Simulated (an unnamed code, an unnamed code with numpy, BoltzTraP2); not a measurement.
# AlGaN2: band edges, effective masses and transport, part 2 of 3

Aim: where do the bands of AlGaN2 have their extrema, how heavy are electrons and holes, and what Seebeck coefficient follows?

unnamed code; DFT LDA, scalar-relativistic, plane waves, PAW.

So far, gap on the ground-state mesh (eV): step 2 (a first look on a coarse mesh) 2.89; step 3 (relaxing cell and atoms, k-mesh 9×9×6, smearing width 0.02 eV) 3.09. The relaxed cell has a = 3.119, c = 5.053 Å (conventional setting).

## Step 4: Tight relaxation

The runs that follow take small differences, which need a base closer to rest than an ordinary relaxation gives.

Contents of input.yaml:

```yaml
crystal:
  lattice:
    - [3.119159817, -2.863e-07, 0.0]
    - [-1.5595796606, 2.7012717831, 0.0]
    - [0.0, 0.0, 5.0528881864]
  atoms:
    - { symbol: Al, position: [0.0, 0.0, 0.9994966675] }
    - { symbol: Ga, position: [0.6666666667, 0.3333333333, 0.4971774587] }
    - { symbol: "N", position: [0.6666666667, 0.3333333333, 0.1128620021] }
    - { symbol: "N", position: [0.0, 0.0, 0.6268638718] }
kpoints:
  mp_grid: { grid: [9, 9, 6] }
hamiltonian:
  xc: lda
scf:
  occupations: { method: fixed }
output:
  forces: true
  stress: true
  eigenvalues: true
relax:
  adjacent_minimum: "off"
  f_tol: 0.001
  max_steps: 60
  cell: { stress_tol: 0.01 }
```

On the command line:

```bash
$ dft run input.yaml --threads 2 --pin off --max-ram 5120MiB --backend cpu --events-out ev --progress --plain --runs-dir out
```

Numbers of over 12 decimals in the logs are rounded to 6 here.

The log of the run:

```text
[...]
Crystal: 4 atoms, lattice volume = 42.574 Å³
Basis set: ecut = 420 eV, 833 PW (Γ)
Bands: 17, of which v1, the nominal top of the filled ones, is band 13 counted from 1 (12 counted from 0)
Symmetry: 6 space group operations
[...]
k-points: 62 of 486 (time reversal used)
[...]
--- Relaxed structure (2 steps of the walk, 2 accepted, 1 SCFs on fresh bases) ---
[...]
cell:  # Å, volume = 42.5740 Å³
    - [3.119154, -2.8627460094341317e-7, 0]
    - [-1.559577, 2.701267, 0]
    - [0, 0, 5.052899]
  atoms:
    - { symbol: Al, position: [-2.7755398570111133e-17, 0, 0.999494] }
    - { symbol: Ga, position: [0.666667, 0.333333, 0.497181] }
    - { symbol: N, position: [0.666667, 0.333333, 0.112868] }
    - { symbol: N, position: [-2.7755228064420175e-17, 0, 0.626858] }
[key lines of the parts left out:]
SCF converged after 4 iterations
Free energy (F): -4971.921736 eV
Fermi energy:    8.549089 eV
P = ⅓ Tr σ = -0.0003 GPa (-0.003 kbar)
```

The job ended after 6.8 s (2 threads of Arm Neoverse V2, shared host; peak memory 0.35 GiB; 13 s of CPU time).

Little changed from the start: no atom moved by 0.005 Å and no cell edge by 0.1 %.

This step gave:

```yaml
pressure: -2.60e-4 GPa
```

## Step 5: Bands over the whole zone

A mesh of 18×18×10 points at fixed density shows where the extrema lie and feeds the interpolation.

Contents of input.yaml:

```yaml
crystal:
  lattice:
    - [3.1191540341, -2.863e-07, 0.0]
    - [-1.5595767691, 2.701266775, 0.0]
    - [0.0, 0.0, 5.0528985471]
  atoms:
    - { symbol: Al, position: [0.0, 0.0, 0.9994937143] }
    - { symbol: Ga, position: [0.6666666667, 0.3333333333, 0.4971805413] }
    - { symbol: "N", position: [0.6666666667, 0.3333333333, 0.11286767] }
    - { symbol: "N", position: [0.0, 0.0, 0.6268580745] }
kpoints:
  mp_grid: { grid: [9, 9, 6] }
  band_path:
    path:
      - [[0.0, 0.0, 0.0], [0.5, 0.0, 0.0], [0.33333333, 0.33333333, 0.0], [0.0, 0.0, 0.0], [0.0, 0.0, 0.5], [0.5, 0.0, 0.5], [0.33333333, 0.33333333, 0.5], [0.0, 0.0, 0.5]]
      - [[0.5, 0.0, 0.5], [0.5, 0.0, 0.0]]
      - [[0.33333333, 0.33333333, 0.5], [0.33333333, 0.33333333, 0.0]]
    npoints: 8
hamiltonian:
  xc: lda
scf:
  occupations: { method: gaussian, width: 0.01 }
  n_extra_bands: 10
output:
  eigenvalues: true
  boltztrap: { nscf_kmesh: [18, 18, 10] }
checkpoint:
  read: start.run
  write: ck
  compress: false
  write_wavefunctions: false
  write_every: 100000
```

The log of the run:

```text
[...]
Crystal: 4 atoms, lattice volume = 42.574 Å³
Basis set: ecut = 420 eV, 833 PW (Γ)
Bands: 23, of which v1, the nominal top of the filled ones, is band 13 counted from 1 (12 counted from 0)
Symmetry: 6 space group operations
[...]
k-points: 62 of 486 (time reversal used)
[...]
SCF iter   6: F=-4971.921736 eV  HF=-4971.921736 eV  |F-HF|=0.00e0  |Δ(HF+E_count)|=  9.09e-13  Δρ=9.93e-10  dr2=5.70e-16  ethr=1.00e-12  ⟨swp⟩=1.0  Hψ=3100  notcnv=0
SCF 1 converged in 6 iterations: F = -4971.921736 eV  dr2 = 5.70e-16
[...]
NSCF: frozen V_eff on 75 k-points
[...]
SCF converged after 6 iterations
Free energy (F): -4971.921736 eV
[...]
Internal energy: -4971.921736 eV  (E = F + TS)
E sigma→0 (E₀):  -4971.921736 eV
Fermi energy:    10.092232 eV
[...]
--- Band table (eV; the first three rows and the last of 62) ---
  k-point 0: bands = [... 9 lower, 7.4131, 8.4352, 8.5491, 8.5491, 11.6354, 14.1899, 18.3130, 19.0889, ... 6 higher]
  k-point 1: bands = [... 9 lower, 7.4557, 7.7869, 8.5029, 8.5029, 12.1630, 14.2590, 18.1359, 19.0619, ... 6 higher]
  k-point 2: bands = [... 9 lower, 7.5559, 7.5559, 8.3965, 8.3965, 13.0803, 14.3720, 17.7633, 18.6483, ... 6 higher]
  k-point 61: bands = [... 9 lower, 4.1737, 4.4813, 7.2255, 7.4010, 15.2053, 15.4279, 15.8486, 16.1903, ... 6 higher]
```

Run time: 13 s. Hardware: 2 threads; peak memory 0.39 GiB; 26 s of CPU time.

Electronic bands along the path, in eV, zero at the Fermi level of the run; v1 is the highest filled band, c1 the lowest empty one:

| point | v4 | v3 | v2 | v1 | c1 | c2 | c3 | c4 |
| --- | --- | --- | --- | --- | --- | --- | --- | --- |
| Γ | -2.68 | -1.66 | -1.54 | -1.54 | 1.54 | 4.10 | 8.22 | 9.00 |
| halfway | -4.26 | -3.44 | -2.20 | -2.01 | 3.68 | 5.18 | 6.36 | 7.46 |
| M | -5.52 | -4.08 | -3.72 | -2.44 | 3.62 | 4.31 | 5.34 | 8.25 |
| halfway | -5.35 | -4.99 | -3.82 | -3.33 | 3.79 | 5.34 | 6.07 | 7.64 |
| K | -5.65 | -4.55 | -4.27 | -4.25 | 3.32 | 6.75 | 6.88 | 7.30 |
| halfway | -5.14 | -3.67 | -2.59 | -2.35 | 4.33 | 5.64 | 6.25 | 6.92 |
| Γ | -2.68 | -1.66 | -1.54 | -1.54 | 1.54 | 4.10 | 8.22 | 9.00 |
| halfway | -2.59 | -2.59 | -1.64 | -1.64 | 2.53 | 4.23 | 7.86 | 8.96 |
| A | -2.48 | -2.48 | -1.76 | -1.76 | 3.50 | 4.27 | 7.48 | 8.06 |
| halfway | -3.60 | -3.35 | -2.97 | -2.58 | 4.18 | 4.46 | 6.51 | 7.59 |
| L | -3.55 | -3.46 | -3.22 | -3.01 | 2.97 | 3.54 | 6.28 | 7.48 |
| halfway | -4.73 | -4.60 | -3.00 | -2.79 | 3.84 | 4.47 | 6.55 | 7.39 |
| H | -5.92 | -5.61 | -2.87 | -2.69 | 5.11 | 5.34 | 5.76 | 6.10 |
| halfway | -3.75 | -3.50 | -3.25 | -3.06 | 4.48 | 4.73 | 6.79 | 7.37 |
| A | -2.48 | -2.48 | -1.76 | -1.76 | 3.50 | 4.27 | 7.48 | 8.06 |
| jump to L | -3.55 | -3.46 | -3.22 | -3.01 | 2.97 | 3.54 | 6.28 | 7.48 |
| halfway | -4.64 | -3.88 | -3.12 | -2.72 | 2.99 | 4.04 | 6.27 | 7.66 |
| M | -5.52 | -4.08 | -3.72 | -2.44 | 3.62 | 4.31 | 5.34 | 8.25 |
| jump to H | -5.92 | -5.61 | -2.87 | -2.69 | 5.11 | 5.34 | 5.76 | 6.10 |
| halfway | -6.25 | -4.77 | -3.57 | -3.47 | 4.13 | 6.06 | 6.47 | 6.60 |
| K | -5.65 | -4.55 | -4.27 | -4.25 | 3.32 | 6.75 | 6.88 | 7.30 |

The electronic bands as a text plot (rows in eV, shown from -7.4 to 6.1 only):

```
    5.8 |    +    ++   +  ++                  +++          + ++
    5.3 |  ++ ++++      ++  +                 +++           ++
    4.7 | +  ++   +     ++         ++++      ++ ++++++++      +
    4.1 |+   ++++++    +  +  ++++++ ++++    ++   ++   + + +++
    3.6 |   +  +++ ++++    +      ++   ++++++          +++ ++  ++
    3.0 |  +                     +       +++             ++
    2.4 | +                 +   +
    1.9 |+                   + +
    1.3 |                     +
    0.8 |
    0.2 |
   -0.4 |
   -0.9 |
   -1.5 |**                 *******                     *
   -2.1 |* ****            *** *   ***                **
   -2.6 |**  * ***      *** ************    ******   **** ****
   -3.2 |**** *   *    *** ***  **  *********** *******  **  **
   -3.7 | *  ******** **  * *         ******       ***   ****  *
   -4.3 |  **  ***  *** ** *      *         *     *        **  **
   -4.9 |    *    *** **  **       ***       *   *    *** *   *
   -5.4 |   * * ********  *           *      ****    *     ***
   -6.0 |    * *  **    **                     *   **        * **
   -6.5 |     * **  ****               *      *****        ******
   -7.1 |                               ******           **
         Γ      M    K        Γ   A       L    H       A|L M|H  K
```

On this path the gap is direct, 3.09 eV, with the valence top at Γ and the conduction bottom at Γ.

## Step 6: Effective masses

Central differences along 13 directions give the curvature at each extremum. Two step lengths are used, which the caption names.

input.yaml, the sections that differ from step 5:

```yaml
kpoints:
  mp_grid: { grid: [9, 9, 6] }
output:
  eigenvalues: true
  eigenstates:
    kpoints:
      - [0.0, 0.0, 0.0]
      - [0.00397143, -0.001985715, 0.0]
      - [0.0, 0.00343936, 0.0]
      - [0.0, 0.0, 0.00643355]
      - [0.002808225, 0.001027882, 0.0]
      - [0.002808226, -0.003836107, 0.0]
      - [0.002808225, -0.001404112, 0.004549207]
      - [0.002808225, -0.001404112, -0.004549207]
      [... 98 more points cut here ...]
# crystal, hamiltonian, scf, checkpoint: as in step 5
```

The log of the run:

```text
[...]
Crystal: 4 atoms, lattice volume = 42.574 Å³
Basis set: ecut = 420 eV, 833 PW (Γ)
Bands: 23, of which v1, the nominal top of the filled ones, is band 13 counted from 1 (12 counted from 0)
Symmetry: 6 space group operations
[...]
k-points: 62 of 486 (time reversal used)
[...]
SCF iter   6: F=-4971.921736 eV  HF=-4971.921736 eV  |F-HF|=0.00e0  |Δ(HF+E_count)|=  9.09e-13  Δρ=9.93e-10  dr2=5.70e-16  ethr=1.00e-12  ⟨swp⟩=1.0  Hψ=3100  notcnv=0
SCF 1 converged in 6 iterations: F = -4971.921736 eV  dr2 = 5.70e-16
[...]
SCF converged after 6 iterations
Free energy (F): -4971.921736 eV
[...]
Internal energy: -4971.921736 eV  (E = F + TS)
E sigma→0 (E₀):  -4971.921736 eV
Fermi energy:    10.092232 eV
[...]
--- Band table (eV; the first three rows and the last of 62) ---
  k-point 0: bands = [... 9 lower, 7.4131, 8.4352, 8.5491, 8.5491, 11.6354, 14.1899, 18.3130, 19.0889, ... 6 higher]
  k-point 1: bands = [... 9 lower, 7.4557, 7.7869, 8.5029, 8.5029, 12.1630, 14.2590, 18.1359, 19.0619, ... 6 higher]
  k-point 2: bands = [... 9 lower, 7.5559, 7.5559, 8.3965, 8.3965, 13.0803, 14.3720, 17.7633, 18.6483, ... 6 higher]
  k-point 61: bands = [... 9 lower, 4.1737, 4.4813, 7.2255, 7.4010, 15.2053, 15.4279, 15.8486, 16.1903, ... 6 higher]
```

Elapsed: 5.9 s, on 2 threads; peak memory 0.35 GiB.

This step gave:

```yaml
gap: 3.086 eV
least_direct_gap_at_the_extrema: 3.086 eV
```

Principal masses from central differences at 0.008 and 0.03 1/Å; none where several bands meet, where no mass tensor could be fitted or where the gap at the point is too small for a parabola. Band extrema:

| band | point | k1 | k2 | k3 | valleys in the zone | degeneracy | E - E_VBM (eV) | direct gap there (eV) | m1 (m_e) | m2 (m_e) | m3 (m_e) | DOS mass of one valley (m_e) | conductivity mass (m_e) | non-parabolicity (1/eV) |
| --- | --- | --- | --- | --- | --- | --- | --- | --- | --- | --- | --- | --- | --- | --- |
| conduction | Γ | 0 | 0 | 0 | 1 | 1 | 3.086 | 3.086 | 0.25 | 0.25 | 0.252 | 0.251 | 0.251 | - |
| valence | Γ | 0 | 0 | 0 | 1 | 2 | 0 | 3.086 | - | - | - | - | - | - |

Cartesian directions of the cell. Directional masses, by row:

| band | point | branch from the edge | offset from the edge (eV) | m along 100 (m_e) | m along 010 (m_e) | m along 001 (m_e) | m along 110 (m_e) | m along 101 (m_e) | m along 011 (m_e) | m along 111 (m_e) |
| --- | --- | --- | --- | --- | --- | --- | --- | --- | --- | --- |
| conduction | Γ | 1 | 0 | 0.25 | 0.25 | 0.252 | 0.25 | 0.251 | 0.251 | 0.251 |
| valence | Γ | 1 | 0 | 2.14 | 2.14 | 3.37 | 2.14 | 2.62 | 2.34 | 2.63 |
| valence | Γ | 2 | 0 | 0.265 | 0.265 | 3.37 | 0.265 | 0.492 | 0.503 | 0.378 |
| valence | Γ | 3 | 0.1139 | 0.954 | 0.953 | 0.213 | 0.954 | 0.353 | 0.352 | 0.451 |

The band alignment (eV, zero at the valence-band maximum):

|  | energy (eV) |
| --- | --- |
| conduction Γ | 3.09 |
| valence Γ | 0.00 |
| valence Γ | 0.00 |
| valence Γ | -0.11 |

The refined gap is 3.086 eV, within a few meV of the value on the ground-state mesh.

## Step 7: Boltzmann transport at constant relaxation time

The bands are interpolated by star functions and summed on a fine mesh. With rigid bands and one relaxation time τ, the Seebeck coefficient is free of τ and the conductivities scale with it.

This step: DFT LDA, scalar-relativistic, plane waves, PAW (unnamed code with numpy post-processing).

Numbers from this step:

```
hole density-of-states mass at 300 K     : 2.83 m_e, all valleys
electron density-of-states mass at 300 K : 0.25 m_e, all valleys; rough where light
gap used                                 : 3.086 eV
```

Rigid bands, constant relaxation time; rows that the mesh does not resolve are left out; y agrees with x. Transport, by row, the first 40 of 45 rows:

| T (K) | doping (cm^-3, + holes) | mu - E_VBM (eV) | S x (uV/K) | S z (uV/K) | sigma/tau x (1/(Ω m s)) | sigma/tau z (1/(Ω m s)) | kappa_e/tau x (W/(m K s)) | kappa_e/tau z (W/(m K s)) | S² sigma/tau x (W/(m K² s)) | S² sigma/tau z (W/(m K² s)) | R_H, B along z (cm³/C) | Lorenz number (1e-8 V²/K²) | conductivity mass (m_e) | minority/majority carriers | mean S with tau ~ 1/DOS (uV/K) |
| --- | --- | --- | --- | --- | --- | --- | --- | --- | --- | --- | --- | --- | --- | --- | --- |
| 300 | -1.00e21 | 4.093 | -9.7 | -9.2 | 5.70e19 | 5.79e19 | 4.11e14 | 4.29e14 | 5.33e9 | 4.88e9 | -0.00621 | 2.43 | 0.491 | 2.10e-70 | -1 |
| 300 | -3.00e20 | 3.618 | -20.4 | -18.7 | 2.33e19 | 2.34e19 | 1.66e14 | 1.67e14 | 9.65e9 | 8.23e9 | -0.0207 | 2.37 | 0.362 | 6.50e-62 | -6.1 |
| 300 | -1.00e20 | 3.365 | -38.9 | -39.8 | 9.01e18 | 9.02e18 | 6.40e13 | 6.51e13 | 1.36e10 | 1.43e10 | -0.0625 | 2.38 | 0.313 | 3.50e-57 | -18.8 |
| 300 | -3.00e18 | 3.093 | -226.7 | -227.5 | 3.22e17 | 3.20e17 | 1.86e12 | 1.85e12 | 1.65e10 | 1.65e10 | -2.08 | 1.93 | 0.263 | 4.30e-51 | -176.9 |
| 300 | -1.00e18 | 3.059 | -316.3 | -317 | 1.08e17 | 1.07e17 | 6.08e11 | 6.07e11 | 1.08e10 | 1.08e10 | -6.25 | 1.88 | 0.261 | 4.80e-50 | -262.4 |
| 300 | -1.00e17 | 2.997 | -512.3 | -512.9 | 1.08e16 | 1.08e16 | 6.02e10 | 6.02e10 | 2.85e9 | 2.83e9 | -62.5 | 1.86 | 0.26 | 5.30e-48 | -456.2 |
| 300 | 1.00e17 | 0.1832 | 823.1 | 834.3 | 2.05e15 | 8.40e14 | 1.16e10 | 5.47e9 | 1.39e9 | 5.85e8 | 97.1 | 1.93 | 1.71 | 5.30e-48 | 773.4 |
| 300 | 1.00e18 | 0.1236 | 624.7 | 635.9 | 2.05e16 | 8.40e15 | 1.16e11 | 5.47e10 | 8.02e9 | 3.40e9 | 9.71 | 1.93 | 1.71 | 5.30e-50 | 575.1 |
| 300 | 3.00e18 | 0.095 | 530.2 | 541.5 | 6.16e16 | 2.52e16 | 3.49e11 | 1.64e11 | 1.73e10 | 7.39e9 | 3.23 | 1.93 | 1.71 | 5.90e-51 | 480.6 |
| 300 | 1.00e19 | 0.0634 | 426.9 | 438.4 | 2.05e17 | 8.40e16 | 1.17e12 | 5.49e11 | 3.74e10 | 1.61e10 | 0.968 | 1.94 | 1.71 | 5.20e-52 | 377.5 |
| 300 | 3.00e19 | 0.0335 | 333.6 | 345.5 | 6.14e17 | 2.52e17 | 3.52e12 | 1.66e12 | 6.84e10 | 3.01e10 | 0.32 | 1.96 | 1.71 | 5.40e-53 | 284.7 |
| 300 | 1.00e20 | -0.0029 | 234.7 | 248 | 2.03e18 | 8.42e17 | 1.20e13 | 5.68e12 | 1.12e11 | 5.18e10 | 0.0937 | 2.02 | 1.72 | 4.00e-54 | 187.4 |
| 300 | 3.00e20 | -0.0453 | 153.9 | 169.6 | 5.94e18 | 2.56e18 | 3.78e13 | 1.80e13 | 1.41e11 | 7.36e10 | 0.0294 | 2.16 | 1.76 | 2.60e-55 | 109.6 |
| 300 | 1.00e21 | -0.1178 | 90.7 | 106.4 | 1.88e19 | 9.25e18 | 1.32e14 | 6.55e13 | 1.54e11 | 1.05e11 | 0.0082 | 2.35 | 1.81 | 4.70e-57 | 54.7 |
| 600 | -1.00e21 | 4.088 | -20.8 | -21.5 | 5.66e19 | 5.80e19 | 8.34e14 | 8.56e14 | 2.45e10 | 2.67e10 | -0.00626 | 2.46 | 0.494 | 1.60e-35 | 0.2 |
| 600 | -3.00e20 | 3.613 | -39.5 | -39.6 | 2.29e19 | 2.31e19 | 3.24e14 | 3.28e14 | 3.58e10 | 3.62e10 | -0.0209 | 2.36 | 0.368 | 5.40e-31 | -14.5 |
| 600 | -1.00e20 | 3.356 | -75 | -75.2 | 8.87e18 | 8.93e18 | 1.19e14 | 1.19e14 | 4.99e10 | 5.05e10 | -0.0626 | 2.23 | 0.317 | 2.30e-28 | -39.8 |
| 600 | -3.00e19 | 3.197 | -139.4 | -139.9 | 2.90e18 | 2.91e18 | 3.54e13 | 3.55e13 | 5.63e10 | 5.70e10 | -0.209 | 2.04 | 0.291 | 1.70e-26 | -97.8 |
| 600 | -1.00e19 | 3.107 | -218.3 | -219.1 | 1.00e18 | 1.00e18 | 1.15e13 | 1.15e13 | 4.77e10 | 4.80e10 | -0.626 | 1.92 | 0.282 | 2.80e-25 | -169.3 |
| 600 | -3.00e18 | 3.033 | -315.7 | -316.5 | 3.04e17 | 3.04e17 | 3.41e12 | 3.41e12 | 3.03e10 | 3.05e10 | -2.09 | 1.87 | 0.278 | 4.00e-24 | -262.9 |
| 600 | -1.00e18 | 2.972 | -408.5 | -409.3 | 1.02e17 | 1.02e17 | 1.13e12 | 1.13e12 | 1.70e10 | 1.71e10 | -6.26 | 1.85 | 0.277 | 3.90e-23 | -354.3 |
| 600 | -1.00e17 | 2.852 | -606 | -606.9 | 1.02e16 | 1.02e16 | 1.13e11 | 1.13e11 | 3.75e9 | 3.76e9 | -62.6 | 1.84 | 0.276 | 4.00e-21 | -551.3 |
| 600 | 1.00e17 | 0.4233 | 926.7 | 946.2 | 1.95e15 | 9.12e14 | 2.35e10 | 1.19e10 | 1.67e9 | 8.17e8 | 88.8 | 2.04 | 1.76 | 4.00e-21 | 869.2 |
| 600 | 1.00e18 | 0.3042 | 728.3 | 747.8 | 1.95e16 | 9.12e15 | 2.35e11 | 1.19e11 | 1.03e10 | 5.10e9 | 8.88 | 2.04 | 1.76 | 4.00e-23 | 670.8 |
| 600 | 3.00e18 | 0.2473 | 633.7 | 653.2 | 5.84e16 | 2.74e16 | 7.07e11 | 3.56e11 | 2.35e10 | 1.17e10 | 2.96 | 2.05 | 1.76 | 4.50e-24 | 576.2 |
| 600 | 1.00e19 | 0.1847 | 530.1 | 549.7 | 1.95e17 | 9.13e16 | 2.36e12 | 1.19e12 | 5.47e10 | 2.76e10 | 0.887 | 2.05 | 1.76 | 4.00e-25 | 472.8 |
| 600 | 3.00e19 | 0.1269 | 436.1 | 455.6 | 5.83e17 | 2.74e17 | 7.08e12 | 3.57e12 | 1.11e11 | 5.69e10 | 0.295 | 2.05 | 1.76 | 4.30e-26 | 379 |
| 600 | 1.00e20 | 0.0614 | 334.6 | 353.9 | 1.94e18 | 9.19e17 | 2.37e13 | 1.19e13 | 2.17e11 | 1.15e11 | 0.088 | 2.06 | 1.76 | 3.70e-27 | 278.3 |
| 600 | 3.00e20 | -0.0046 | 246.1 | 264.4 | 5.76e18 | 2.80e18 | 7.15e13 | 3.62e13 | 3.49e11 | 1.96e11 | 0.0289 | 2.08 | 1.77 | 3.40e-28 | 192.2 |
| 600 | 1.00e21 | -0.0962 | 160.3 | 174.1 | 1.89e19 | 9.82e18 | 2.39e14 | 1.24e14 | 4.85e11 | 2.98e11 | 0.00858 | 2.11 | 1.78 | 1.70e-29 | 115.6 |
| 900 | -3.00e20 | 3.603 | -58.9 | -59.3 | 2.26e19 | 2.28e19 | 4.63e14 | 4.69e14 | 7.85e10 | 8.01e10 | -0.021 | 2.28 | 0.373 | 1.60e-20 | -24.1 |
| 900 | -1.00e20 | 3.34 | -107.5 | -107.6 | 8.66e18 | 8.72e18 | 1.64e14 | 1.65e14 | 1.00e11 | 1.01e11 | -0.0629 | 2.11 | 0.325 | 1.40e-18 | -63.2 |
| 900 | -3.00e19 | 3.166 | -185.1 | -185.5 | 2.79e18 | 2.80e18 | 4.90e13 | 4.92e13 | 9.56e10 | 9.65e10 | -0.21 | 1.95 | 0.302 | 4.40e-17 | -135 |
| 900 | -1.00e19 | 3.054 | -270.3 | -270.9 | 9.55e17 | 9.58e17 | 1.61e13 | 1.62e13 | 6.98e10 | 7.03e10 | -0.629 | 1.88 | 0.295 | 5.50e-16 | -216.7 |
| 900 | -3.00e18 | 2.951 | -370.5 | -371.1 | 2.90e17 | 2.90e17 | 4.82e12 | 4.83e12 | 3.97e10 | 4.00e10 | -2.1 | 1.85 | 0.292 | 6.90e-15 | -315.2 |
| 900 | -1.00e18 | 2.863 | -464.1 | -464.7 | 9.68e16 | 9.70e16 | 1.60e12 | 1.61e12 | 2.08e10 | 2.10e10 | -6.29 | 1.84 | 0.291 | 6.50e-14 | -408.2 |
| 900 | -1.00e17 | 2.683 | -662 | -662.7 | 9.69e15 | 9.72e15 | 1.60e11 | 1.61e11 | 4.25e9 | 4.27e9 | -62.9 | 1.84 | 0.29 | 6.60e-12 | -605.9 |
| 900 | 1.00e17 | 0.6864 | 986 | 1004 | 1.91e15 | 9.76e14 | 3.26e10 | 1.77e10 | 1.85e9 | 9.83e8 | 87.9 | 1.92 | 1.76 | 6.60e-12 | 931.6 |
| 900 | 1.00e18 | 0.5078 | 787.6 | 805.2 | 1.91e16 | 9.76e15 | 3.26e11 | 1.77e11 | 1.18e10 | 6.33e9 | 8.79 | 1.92 | 1.76 | 6.60e-14 | 733.2 |
| 900 | 3.00e18 | 0.4225 | 693 | 710.6 | 5.72e16 | 2.93e16 | 9.77e11 | 5.31e11 | 2.75e10 | 1.48e10 | 2.93 | 1.92 | 1.76 | 7.30e-15 | 638.6 |

Mean of the diagonal. Table of Seebeck coefficient by p-type doping:

| p-type doping (cm^-3) | 300 K (μV/K) | 600 K (μV/K) | 900 K (μV/K) |
| --- | --- | --- | --- |
| 1.0e17 | 827 | 933 | 992 |
| 1.0e18 | 628 | 735 | 794 |
| 3.0e18 | 534 | 640 | 699 |
| 1.0e19 | 431 | 537 | 595 |
| 3.0e19 | 338 | 443 | 501 |
| 1.0e20 | 239 | 341 | 398 |
| 3.0e20 | 159 | 252 | 306 |
| 1.0e21 | 96 | 165 | 210 |

The density of states has structure finer than the step of the table below, so its rows give means over 0.25 eV, whole bins alone (the curve runs from -1.5 to 4.58 eV). Peaks (eV: height): -1.220: 4.73.

Table of density of states by energy, zero at the valence-band maximum; means over each step:

| energy (eV) | density of states (states/eV/cell) |
| --- | --- |
| -1.25 | 4.08 |
| -1.00 | 2.65 |
| -0.75 | 1.64 |
| -0.50 | 1.24 |
| -0.25 | 0.903 |
| 0.00 | 0.175 |
| 0.25 | 0 |
| 0.50 | 0 |
| 0.75 | 0 |
| 1.00 | 0 |
| 1.25 | 0 |
| 1.50 | 0 |
| 1.75 | 0 |
| 2.00 | 0 |
| 2.25 | 0 |
| 2.50 | 0 |
| 2.75 | 0 |
| 3.00 | 9.4e-4 |
| 3.25 | 0.0171 |
| 3.50 | 0.0343 |
| 3.75 | 0.0527 |
| 4.00 | 0.0767 |
| 4.25 | 0.120 |

Settings: bands on 18×18×10 points, 1871 star functions (5 a point), sums on 99×99×50; no shift of the gap.

The thermal density-of-states mass of electrons, 0.25 mₑ, agrees with 0.25 mₑ from the curvature and the valley count.

(Continued in part 3 of 3.)

[Launcher and loader lines and one remark on files are left out of these logs.]

[Logs are printed without paths, hosts, clocks, repeated set-up lines and the standing remarks that a program may print on its own settings, such as how far it seeks lower states.]

[Hosts, paths, dates, database ids (printed as entryN), source tags and the programs' standing remarks are cut or masked in the printed files.]
